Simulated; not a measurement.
# AgI (Iodargyrite): band edges against volume, part 2 of 4

How does the volume move the gap of AgI (Iodargyrite)?

DFT PBE, scalar-relativistic, plane waves, PAW.

So far, gap on the ground-state mesh (eV): step 2 (the cell as tabulated) 1.37.

The database entry behind the starting cell is an old determination (1935), so it need not match the best structure at ambient conditions.

### 4. Bands over the whole zone, V/V0 1.06

A mesh of 12×12×6 points at fixed density shows where the extrema lie and feeds the interpolation.

File input.yaml:

```yaml
crystal:
  lattice:
    - [4.6825965775, 0.0, 0.0]
    - [-2.3412982888, 4.0552475918, 0.0]
    - [0.0, 0.0, 7.6590628533]
  atoms:
    - { symbol: Ag, position: [0.6666666667, 0.3333333333, 0.6275745738] }
    - { symbol: Ag, position: [0.3333333333, 0.6666666667, 0.1275745738] }
    - { symbol: I, position: [0.6666666667, 0.3333333333, 0.0024254262] }
    - { symbol: I, position: [0.3333333333, 0.6666666667, 0.5024254262] }
kpoints:
  mp_grid: { grid: [9, 9, 4] }
  band_path:
    path:
      - [[0.0, 0.0, 0.0], [0.5, 0.0, 0.0], [0.33333333, 0.33333333, 0.0], [0.0, 0.0, 0.0], [0.0, 0.0, 0.5], [0.5, 0.0, 0.5], [0.33333333, 0.33333333, 0.5], [0.0, 0.0, 0.5]]
      - [[0.5, 0.0, 0.5], [0.5, 0.0, 0.0]]
      - [[0.33333333, 0.33333333, 0.5], [0.33333333, 0.33333333, 0.0]]
    npoints: 8
hamiltonian:
  xc: pbe
scf:
  occupations: { method: gaussian, width: 0.01 }
  n_extra_bands: 10
output:
  eigenvalues: true
  boltztrap: { nscf_kmesh: [12, 12, 6] }
checkpoint:
  read: start.run
  write: ck
  compress: false
  write_wavefunctions: false
  write_every: 100000
```

Launch:

```console
$ dft run input.yaml --threads 4 --pin off --max-ram 8192MiB --backend cpu --events-out ev --progress --plain --runs-dir out
```

Numbers of over 12 decimals in the logs are rounded to 6 here.

What it wrote:

```text
Warning: checkpoint.read: basis.xc_grid differs: saved 2, current 1 (points along each axis for each point of the dense box; where the key is left out runs that use forces, runs that use the stress, dielectric runs by a finite field, finite-displacement phonons, runs of phonons.displacement_patterns under a GGA or a meta-GGA, phonons by method: dfpt, dielectric runs by the response, runs on support functions, runs on [...]
[...]
Crystal: 4 atoms, lattice volume = 145.439 Å³
Basis set: ecut = 420 eV, 2803 PW (Γ)
Bands: 46, of which v1, the nominal top of the filled ones, is band 36 counted from 1 (35 counted from 0)
Symmetry: 12 space group operations
[...]
k-points: 36 of 324 (time reversal used)
[...]
SCF iter   3: F=-30208.011373 eV  HF=-30208.011373 eV  |F-HF|=4.77e-10  |Δ(HF+E_count)|=  5.06e-10  Δρ=7.73e-7  dr2=6.91e-10  ethr=3.32e-12  ⟨swp⟩=1.0  Hψ=3924  notcnv=0
SCF 1 converged in 3 iterations: F = -30208.011373 eV  dr2 = 6.91e-10
[...]
NSCF: frozen V_eff on 75 k-points
[...]
SCF converged after 3 iterations
Free energy (F): -30208.011373 eV
[...]
Internal energy: -30208.011373 eV  (E = F + TS)
E sigma→0 (E₀):  -30208.011373 eV
Fermi energy:    6.629115 eV
[...]
--- Band table (eV; the first three rows and the last of 36) ---
  k-point 0: bands = [... 32 lower, 5.3099, 5.8871, 5.9458, 5.9458, 7.3124, 8.6170, 11.8055, 11.8055, ... 6 higher]
  k-point 1: bands = [... 32 lower, 5.3992, 5.3992, 5.8483, 5.8483, 7.9327, 8.6565, 11.5933, 11.8699, ... 6 higher]
  k-point 2: bands = [... 32 lower, 5.6197, 5.6197, 5.6197, 5.6197, 8.5812, 8.5812, 11.5972, 11.5972, ... 6 higher]
  k-point 35: bands = [... 32 lower, 4.2162, 4.2162, 4.9320, 4.9320, 9.8586, 9.8586, 11.7178, 11.7178, ... 6 higher]
```

It took 23 s on 4 threads of Arm Neoverse V1, shared host; peak memory 0.61 GiB; 90 s of CPU time.

Electronic bands along the path, in eV, zero at the Fermi level of the run; v1 is the highest filled band, c1 the lowest empty one:

```
    point     v4     v3     v2     v1    c1    c2    c3    c4
        Γ  -1.32  -0.74  -0.68  -0.68  0.68  1.99  5.18  5.18
  halfway  -1.92  -1.80  -1.08  -1.00  2.03  2.96  4.41  5.15
        M  -2.67  -2.28  -1.60  -1.32  2.63  2.97  4.22  5.12
  halfway  -2.78  -2.33  -1.76  -1.57  3.09  3.49  4.11  5.24
        K  -2.99  -2.05  -2.05  -1.86  3.69  3.69  3.90  6.09
  halfway  -2.21  -1.99  -1.18  -1.17  2.35  3.31  4.48  4.78
        Γ  -1.32  -0.74  -0.68  -0.68  0.68  1.99  5.18  5.18
  halfway  -1.23  -1.23  -0.78  -0.78  1.30  2.03  4.96  5.24
        A  -1.01  -1.01  -1.01  -1.01  1.95  1.95  4.97  4.97
  halfway  -1.71  -1.71  -1.41  -1.41  2.78  2.78  4.31  4.31
        L  -1.80  -1.80  -1.79  -1.79  2.62  2.62  4.26  4.26
  halfway  -2.15  -2.15  -1.71  -1.71  2.98  2.98  4.56  4.56
        H  -2.41  -2.41  -1.70  -1.70  3.23  3.23  5.09  5.09
  halfway  -1.77  -1.77  -1.59  -1.59  3.01  3.01  4.34  4.34
        A  -1.01  -1.01  -1.01  -1.01  1.95  1.95  4.97  4.97
jump to L  -1.80  -1.80  -1.79  -1.79  2.62  2.62  4.26  4.26
  halfway  -2.34  -2.13  -1.57  -1.46  2.45  2.96  4.46  4.49
        M  -2.67  -2.28  -1.60  -1.32  2.63  2.97  4.22  5.12
jump to H  -2.41  -2.41  -1.70  -1.70  3.23  3.23  5.09  5.09
  halfway  -2.81  -2.03  -1.88  -1.88  3.48  3.48  4.24  5.45
        K  -2.99  -2.05  -2.05  -1.86  3.69  3.69  3.90  6.09
```

On this path the gap is direct, 1.37 eV, with the valence top at Γ and the conduction bottom at Γ.

### 5. Effective masses, V/V0 1.06

The curvature is taken from levels at small steps around each extremum, in 13 directions and at two step lengths.

input.yaml, the sections that differ from step 4:

```yaml
kpoints:
  mp_grid: { grid: [9, 9, 4] }
output:
  eigenvalues: true
  eigenstates:
    kpoints:
      - [0.0, 0.0, 0.0]
      - [0.005962067, -0.002981034, 0.0]
      - [0.0, 0.005163302, 0.0]
      - [0.0, 0.0, 0.009751822]
      - [0.004215818, 0.001543097, 0.0]
      - [0.004215818, -0.005758915, 0.0]
      - [0.004215818, -0.002107909, 0.006895579]
      - [0.004215818, -0.002107909, -0.006895579]
      [... 98 more points cut here ...]
# crystal, hamiltonian, scf, checkpoint: as in step 4
```

What it wrote:

```text
[...]
Crystal: 4 atoms, lattice volume = 145.439 Å³
Basis set: ecut = 420 eV, 2803 PW (Γ)
Bands: 46, of which v1, the nominal top of the filled ones, is band 36 counted from 1 (35 counted from 0)
Symmetry: 12 space group operations
[...]
k-points: 36 of 324 (time reversal used)
[...]
SCF iter   3: F=-30208.011373 eV  HF=-30208.011373 eV  |F-HF|=4.77e-10  |Δ(HF+E_count)|=  5.06e-10  Δρ=7.73e-7  dr2=6.91e-10  ethr=3.32e-12  ⟨swp⟩=1.0  Hψ=3924  notcnv=0
SCF 1 converged in 3 iterations: F = -30208.011373 eV  dr2 = 6.91e-10
[...]
SCF converged after 3 iterations
Free energy (F): -30208.011373 eV
[...]
Internal energy: -30208.011373 eV  (E = F + TS)
E sigma→0 (E₀):  -30208.011373 eV
Fermi energy:    6.629115 eV
[...]
--- Band table (eV; the first three rows and the last of 36) ---
  k-point 0: bands = [... 32 lower, 5.3099, 5.8871, 5.9458, 5.9458, 7.3124, 8.6170, 11.8055, 11.8055, ... 6 higher]
  k-point 1: bands = [... 32 lower, 5.3992, 5.3992, 5.8483, 5.8483, 7.9327, 8.6565, 11.5933, 11.8699, ... 6 higher]
  k-point 2: bands = [... 32 lower, 5.6197, 5.6197, 5.6197, 5.6197, 8.5812, 8.5812, 11.5972, 11.5972, ... 6 higher]
  k-point 35: bands = [... 32 lower, 4.2162, 4.2162, 4.9320, 4.9320, 9.8586, 9.8586, 11.7178, 11.7178, ... 6 higher]
```

Run time: 21 s. Hardware: 4 threads; peak memory 0.66 GiB; 82 s of CPU time.

Numbers from this step:

```yaml
gap: 1.367 eV
least_direct_gap_at_the_extrema: 1.367 eV
```

Principal masses from central differences at 0.008 and 0.03 1/Å; none where several bands meet, where no mass tensor could be fitted or where the gap at the point is too small for a parabola. Band extrema:

| band | point | k1 | k2 | k3 | valleys in the zone | degeneracy | E - E_VBM (eV) | direct gap there (eV) | m1 (m_e) | m2 (m_e) | m3 (m_e) | DOS mass of one valley (m_e) | conductivity mass (m_e) | non-parabolicity (1/eV) |
| --- | --- | --- | --- | --- | --- | --- | --- | --- | --- | --- | --- | --- | --- | --- |
| conduction | Γ | 0 | 0 | 0 | 1 | 1 | 1.367 | 1.367 | 0.17 | 0.181 | 0.181 | 0.177 | 0.177 | - |
| valence | Γ | 0 | 0 | 0 | 1 | 2 | 0 | 1.367 | - | - | - | - | - | - |

Cartesian directions of the cell. Directional masses, by row:

```csv
band,point,branch from the edge,offset from the edge (eV),m along 100 (m_e),m along 010 (m_e),m along 001 (m_e),m along 110 (m_e),m along 101 (m_e),m along 011 (m_e),m along 111 (m_e)
conduction,Γ,1,0,0.181,0.181,0.17,0.181,0.175,0.175,0.177
valence,Γ,1,0,1.53,1.53,1.55,1.53,1.54,1.54,1.53
valence,Γ,2,0,0.197,0.197,1.55,0.197,0.352,0.352,0.279
valence,Γ,3,0.0588,1.48,1.48,0.18,1.48,0.32,0.32,0.433
```

Band alignment, in eV, zero at the valence-band maximum:

|  | energy (eV) |
| --- | --- |
| conduction Γ | 1.37 |
| valence Γ | 0.00 |
| valence Γ | 0.00 |
| valence Γ | -0.06 |

At V/V0 = 1.06 the gap is 1.37 eV, from Γ to Γ.

### 6. Another volume, V/V0 1.03

The next volume of the series.

The cell differs from the one that the last finished run ended in (a 4.683 → 4.635 Å, b 4.683 → 4.635 Å, c 7.659 → 7.594 Å).

File input.yaml:

```yaml
crystal:
  lattice:
    - [4.6354487316, 0.0, 0.0]
    - [-2.3177243658, 4.0144163595, 0.0]
    - [0.0, 0.0, 7.5944602881]
  atoms:
    - { symbol: Ag, position: [0.6666666667, 0.3333333333, 0.6279342312] }
    - { symbol: Ag, position: [0.3333333333, 0.6666666667, 0.1279342312] }
    - { symbol: I, position: [0.6666666667, 0.3333333333, 0.0020657688] }
    - { symbol: I, position: [0.3333333333, 0.6666666667, 0.5020657688] }
kpoints:
  mp_grid: { grid: [9, 9, 4] }
hamiltonian:
  xc: pbe
scf:
  occupations: { method: gaussian, width: 0.02 }
output:
  forces: true
  stress: true
  eigenvalues: true
relax:
  adjacent_minimum: "off"
  f_tol: 0.001
  max_steps: 60
  cell: { stress_tol: 0.02, fix: [volume] }
```

What it wrote:

```text
[...]
Crystal: 4 atoms, lattice volume = 141.322 Å³
Basis set: ecut = 420 eV, 2779 PW (Γ), exchange–correlation on 64×64×108 points (8 copies of the dense FFT grid, shifted against one another)
Bands: 44, of which v1, the nominal top of the filled ones, is band 36 counted from 1 (35 counted from 0)
Symmetry: 12 space group operations
[...]
--- Relaxed structure (2 steps of the walk, 2 accepted, 1 SCFs on fresh bases) ---
[...]
cell:  # Å, volume = 141.3224 Å³
    - [4.635595, 0.0, 0]
    - [-2.317798, 4.014543, 0]
    - [0, 0.0, 7.593980]
  atoms:
    - { symbol: Ag, position: [0.666667, 0.333333, 0.627873] }
    - { symbol: Ag, position: [0.333333, 0.666667, 0.127873] }
    - { symbol: I, position: [0.666667, 0.333333, 0.00212709] }
    - { symbol: I, position: [0.333333, 0.666667, 0.502127] }
[key lines of the parts left out:]
SCF converged after 5 iterations
Free energy (F): -30208.000276 eV
Fermi energy:    7.035102 eV
P = ⅓ Tr σ = 0.8472 GPa (8.472 kbar)
```

It took 20 s on 4 threads; peak memory 0.55 GiB.

Little changed from the start: no atom moved by 0.005 Å and no cell edge by 0.1 %.

### 7. Band mesh and path, V/V0 1.03

File input.yaml:

```yaml
crystal:
  lattice:
    - [4.6355953056, 0.0, 0.0]
    - [-2.3177976528, 4.0145432963, 0.0]
    - [0.0, 0.0, 7.5939800336]
  atoms:
    - { symbol: Ag, position: [0.6666666667, 0.3333333333, 0.6278729102] }
    - { symbol: Ag, position: [0.3333333333, 0.6666666667, 0.1278729102] }
    - { symbol: I, position: [0.6666666667, 0.3333333333, 0.0021270898] }
    - { symbol: I, position: [0.3333333333, 0.6666666667, 0.5021270898] }
kpoints:
  mp_grid: { grid: [9, 9, 4] }
  band_path:
    path:
      - [[0.0, 0.0, 0.0], [0.5, 0.0, 0.0], [0.33333333, 0.33333333, 0.0], [0.0, 0.0, 0.0], [0.0, 0.0, 0.5], [0.5, 0.0, 0.5], [0.33333333, 0.33333333, 0.5], [0.0, 0.0, 0.5]]
      - [[0.5, 0.0, 0.5], [0.5, 0.0, 0.0]]
      - [[0.33333333, 0.33333333, 0.5], [0.33333333, 0.33333333, 0.0]]
    npoints: 8
hamiltonian:
  xc: pbe
scf:
  occupations: { method: gaussian, width: 0.01 }
  n_extra_bands: 10
output:
  eigenvalues: true
  boltztrap: { nscf_kmesh: [12, 12, 6] }
checkpoint:
  read: start.run
  write: ck
  compress: false
  write_wavefunctions: false
  write_every: 100000
```

What it wrote:

```text
[...]
Crystal: 4 atoms, lattice volume = 141.322 Å³
Basis set: ecut = 420 eV, 2779 PW (Γ)
Bands: 46, of which v1, the nominal top of the filled ones, is band 36 counted from 1 (35 counted from 0)
Symmetry: 12 space group operations
[...]
k-points: 36 of 324 (time reversal used)
[...]
--- Band table (eV; the first three rows and the last of 36) ---
  k-point 0: bands = [... 32 lower, 5.6778, 6.2892, 6.3521, 6.3521, 7.7179, 9.0172, 12.1727, 12.1727, ... 6 higher]
  k-point 1: bands = [... 32 lower, 5.7720, 5.7720, 6.2482, 6.2482, 8.3579, 9.0609, 11.9521, 12.2393, ... 6 higher]
  k-point 2: bands = [... 32 lower, 6.0053, 6.0053, 6.0053, 6.0053, 9.0033, 9.0033, 11.9969, 11.9969, ... 6 higher]
  k-point 35: bands = [... 32 lower, 4.5300, 4.5300, 5.2777, 5.2777, 10.2727, 10.2727, 12.0827, 12.0827, ... 6 higher]
[key lines of the parts left out:]
SCF converged after 3 iterations
Free energy (F): -30208.000286 eV
Fermi energy:    7.035026 eV
```

It took 23 s on 4 threads; peak memory 0.59 GiB.

Electronic bands along the path, in eV, zero at the Fermi level of the run; v1 is the highest filled band, c1 the lowest empty one:

```
    point     v4     v3     v2     v1    c1    c2    c3    c4
        Γ  -1.36  -0.75  -0.68  -0.68  0.68  1.98  5.14  5.14
  halfway  -1.96  -1.87  -1.10  -1.01  2.06  2.96  4.37  5.12
        M  -2.77  -2.37  -1.66  -1.35  2.64  2.95  4.17  5.15
  halfway  -2.89  -2.42  -1.83  -1.62  3.13  3.52  4.04  5.26
        K  -3.10  -2.13  -2.13  -1.92  3.76  3.76  3.80  6.10
  halfway  -2.28  -2.06  -1.21  -1.20  2.39  3.35  4.44  4.72
        Γ  -1.36  -0.75  -0.68  -0.68  0.68  1.98  5.14  5.14
  halfway  -1.26  -1.26  -0.79  -0.79  1.32  2.03  4.92  5.20
        A  -1.03  -1.03  -1.03  -1.03  1.97  1.97  4.96  4.96
  halfway  -1.78  -1.78  -1.45  -1.45  2.80  2.80  4.29  4.29
        L  -1.86  -1.86  -1.86  -1.86  2.59  2.59  4.23  4.23
  halfway  -2.23  -2.23  -1.77  -1.77  2.98  2.98  4.55  4.55
        H  -2.50  -2.50  -1.76  -1.76  3.24  3.24  5.05  5.05
  halfway  -1.83  -1.83  -1.64  -1.64  3.05  3.05  4.32  4.32
        A  -1.03  -1.03  -1.03  -1.03  1.97  1.97  4.96  4.96
jump to L  -1.86  -1.86  -1.86  -1.86  2.59  2.59  4.23  4.23
  halfway  -2.43  -2.21  -1.62  -1.50  2.43  2.94  4.44  4.48
        M  -2.77  -2.37  -1.66  -1.35  2.64  2.95  4.17  5.15
jump to H  -2.50  -2.50  -1.76  -1.76  3.24  3.24  5.05  5.05
  halfway  -2.91  -2.10  -1.94  -1.94  3.52  3.52  4.16  5.47
        K  -3.10  -2.13  -2.13  -1.92  3.76  3.76  3.80  6.10
```

On this path the gap is direct, 1.37 eV, with the valence top at Γ and the conduction bottom at Γ.

### 8. Curvature at the band edges, V/V0 1.03

input.yaml, the sections that differ from step 7:

```yaml
kpoints:
  mp_grid: { grid: [9, 9, 4] }
output:
  eigenvalues: true
  eigenstates:
    kpoints:
      - [0.0, 0.0, 0.0]
      - [0.005902223, -0.002951112, 0.0]
      - [0.0, 0.005111475, 0.0]
      - [0.0, 0.0, 0.009668956]
      - [0.004173502, 0.001527608, 0.0]
      - [0.004173502, -0.00570111, 0.0]
      - [0.004173502, -0.002086751, 0.006836984]
      - [0.004173502, -0.002086751, -0.006836984]
      [... 98 more points cut here ...]
# crystal, hamiltonian, scf, checkpoint: as in step 7
```

What it wrote:

```text
[...]
Crystal: 4 atoms, lattice volume = 141.322 Å³
Basis set: ecut = 420 eV, 2779 PW (Γ)
Bands: 46, of which v1, the nominal top of the filled ones, is band 36 counted from 1 (35 counted from 0)
Symmetry: 12 space group operations
[...]
k-points: 36 of 324 (time reversal used)
[...]
--- Band table (eV; the first three rows and the last of 36) ---
  k-point 0: bands = [... 32 lower, 5.6778, 6.2892, 6.3521, 6.3521, 7.7179, 9.0172, 12.1727, 12.1727, ... 6 higher]
  k-point 1: bands = [... 32 lower, 5.7720, 5.7720, 6.2482, 6.2482, 8.3579, 9.0609, 11.9521, 12.2393, ... 6 higher]
  k-point 2: bands = [... 32 lower, 6.0053, 6.0053, 6.0053, 6.0053, 9.0033, 9.0033, 11.9969, 11.9969, ... 6 higher]
  k-point 35: bands = [... 32 lower, 4.5300, 4.5300, 5.2777, 5.2777, 10.2727, 10.2727, 12.0827, 12.0827, ... 6 higher]
[key lines of the parts left out:]
SCF converged after 3 iterations
Free energy (F): -30208.000286 eV
Fermi energy:    7.035026 eV
```

Wall time 20 s (4 threads); peak memory 0.65 GiB; 80 s of CPU time.

Principal masses from central differences at 0.008 and 0.03 1/Å; none where several bands meet, where no mass tensor could be fitted or where the gap at the point is too small for a parabola. Band extrema:

| band | point | k1 | k2 | k3 | valleys in the zone | degeneracy | E - E_VBM (eV) | direct gap there (eV) | m1 (m_e) | m2 (m_e) | m3 (m_e) | DOS mass of one valley (m_e) | conductivity mass (m_e) | non-parabolicity (1/eV) |
| --- | --- | --- | --- | --- | --- | --- | --- | --- | --- | --- | --- | --- | --- | --- |
| conduction | Γ | 0 | 0 | 0 | 1 | 1 | 1.366 | 1.366 | 0.165 | 0.178 | 0.178 | 0.173 | 0.173 | - |
| valence | Γ | 0 | 0 | 0 | 1 | 2 | 0 | 1.366 | - | - | - | - | - | - |

At V/V0 = 1.03 the gap is 1.37 eV, from Γ to Γ, against 1.37 eV (Γ to Γ) at 1.06.

### 9. Another volume, V/V0 0.97

The next volume of the series.

The cell differs from the one that the last finished run ended in (a 4.636 → 4.544 Å, b 4.636 → 4.544 Å, c 7.594 → 7.444 Å).

File input.yaml:

```yaml
crystal:
  lattice:
    - [4.5436334202, 0.0, 0.0]
    - [-2.2718167101, 3.9349019674, 0.0]
    - [0.0, 0.0, 7.4440352104]
  atoms:
    - { symbol: Ag, position: [0.6666666667, 0.3333333333, 0.6279342312] }
    - { symbol: Ag, position: [0.3333333333, 0.6666666667, 0.1279342312] }
    - { symbol: I, position: [0.6666666667, 0.3333333333, 0.0020657688] }
    - { symbol: I, position: [0.3333333333, 0.6666666667, 0.5020657688] }
kpoints:
  mp_grid: { grid: [9, 9, 4] }
hamiltonian:
  xc: pbe
scf:
  occupations: { method: gaussian, width: 0.02 }
output:
  forces: true
  stress: true
  eigenvalues: true
relax:
  adjacent_minimum: "off"
  f_tol: 0.001
  max_steps: 60
  cell: { stress_tol: 0.02, fix: [volume] }
```

What it wrote:

```text
[...]
Crystal: 4 atoms, lattice volume = 133.090 Å³
Basis set: ecut = 420 eV, 2587 PW (Γ), exchange–correlation on 64×64×100 points (8 copies of the dense FFT grid, shifted against one another)
Bands: 44, of which v1, the nominal top of the filled ones, is band 36 counted from 1 (35 counted from 0)
Symmetry: 12 space group operations
[...]
cell:  # Å, volume = 133.0901 Å³
    - [4.537217, 0, 0]
    - [-2.268609, 3.929345, 1.0296606633123985e-19]
    - [0, 1.94790881602268e-19, 7.465104]
  atoms:
    - { symbol: Ag, position: [0.666667, 0.333333, 0.628588] }
    - { symbol: Ag, position: [0.333333, 0.666667, 0.128588] }
    - { symbol: I, position: [0.666667, 0.333333, 0.00141196] }
    - { symbol: I, position: [0.333333, 0.666667, 0.501412] }
[key lines of the parts left out:]
SCF converged after 7 iterations
Free energy (F): -30207.905470 eV
Fermi energy:    7.927300 eV
P = ⅓ Tr σ = 2.9670 GPa (29.670 kbar)
```

Elapsed: 24 s, on 4 threads; peak memory 0.53 GiB; 91 s of CPU time.

Relaxation path:

```csv
step,energy less that of the first step (eV),largest force component (eV/Å),pressure (GPa),volume (Å³)
1,0.0000,0.0015,2.97,133.09
2,0.0000,0.0028,2.97,133.09
3,-0.0001,0.0002,2.97,133.09
4*,-0.0001,0.0002,2.97,133.09
```

Relaxation steps marked * repeat the geometry before them on a plane-wave basis chosen anew for their cell, so energy and pressure can jump there.

The run keeps the 12 symmetry operations that it works with, so distortions that break them were not tested.

```
conventional cell, symmetrised  before  after  change
                         a (Å)   4.544  4.537  -0.1 %
                         b (Å)   4.544  4.537  -0.1 %
                         c (Å)   7.444  7.465  +0.3 %
              volume (Å³/atom)   33.27  33.27  -0.0 %
```

Final coordinates:

```xyz
4
Lattice="4.5372 0.0000 0.0000 -2.2686 3.9293 0.0000 0.0000 0.0000 7.4651" Properties=species:S:1:pos:R:3 pbc="T T T"
Ag    2.2686    1.3098    4.6925
Ag    0.0000    2.6196    0.9599
I     2.2686    1.3098    0.0105
I     0.0000    2.6196    3.7431
```

The cell shrank by 0.0 % in volume.

(Continued in part 3 of 4.)

[Launcher and loader lines and one remark on files are left out of these logs.]

[Logs are printed without paths, hosts, clocks, repeated set-up lines and the standing remarks that a program may print on its own settings, such as how far it seeks lower states.]

[Hosts, paths, dates, database ids (printed as entryN), source tags and the programs' standing remarks are cut or masked in the printed files.]
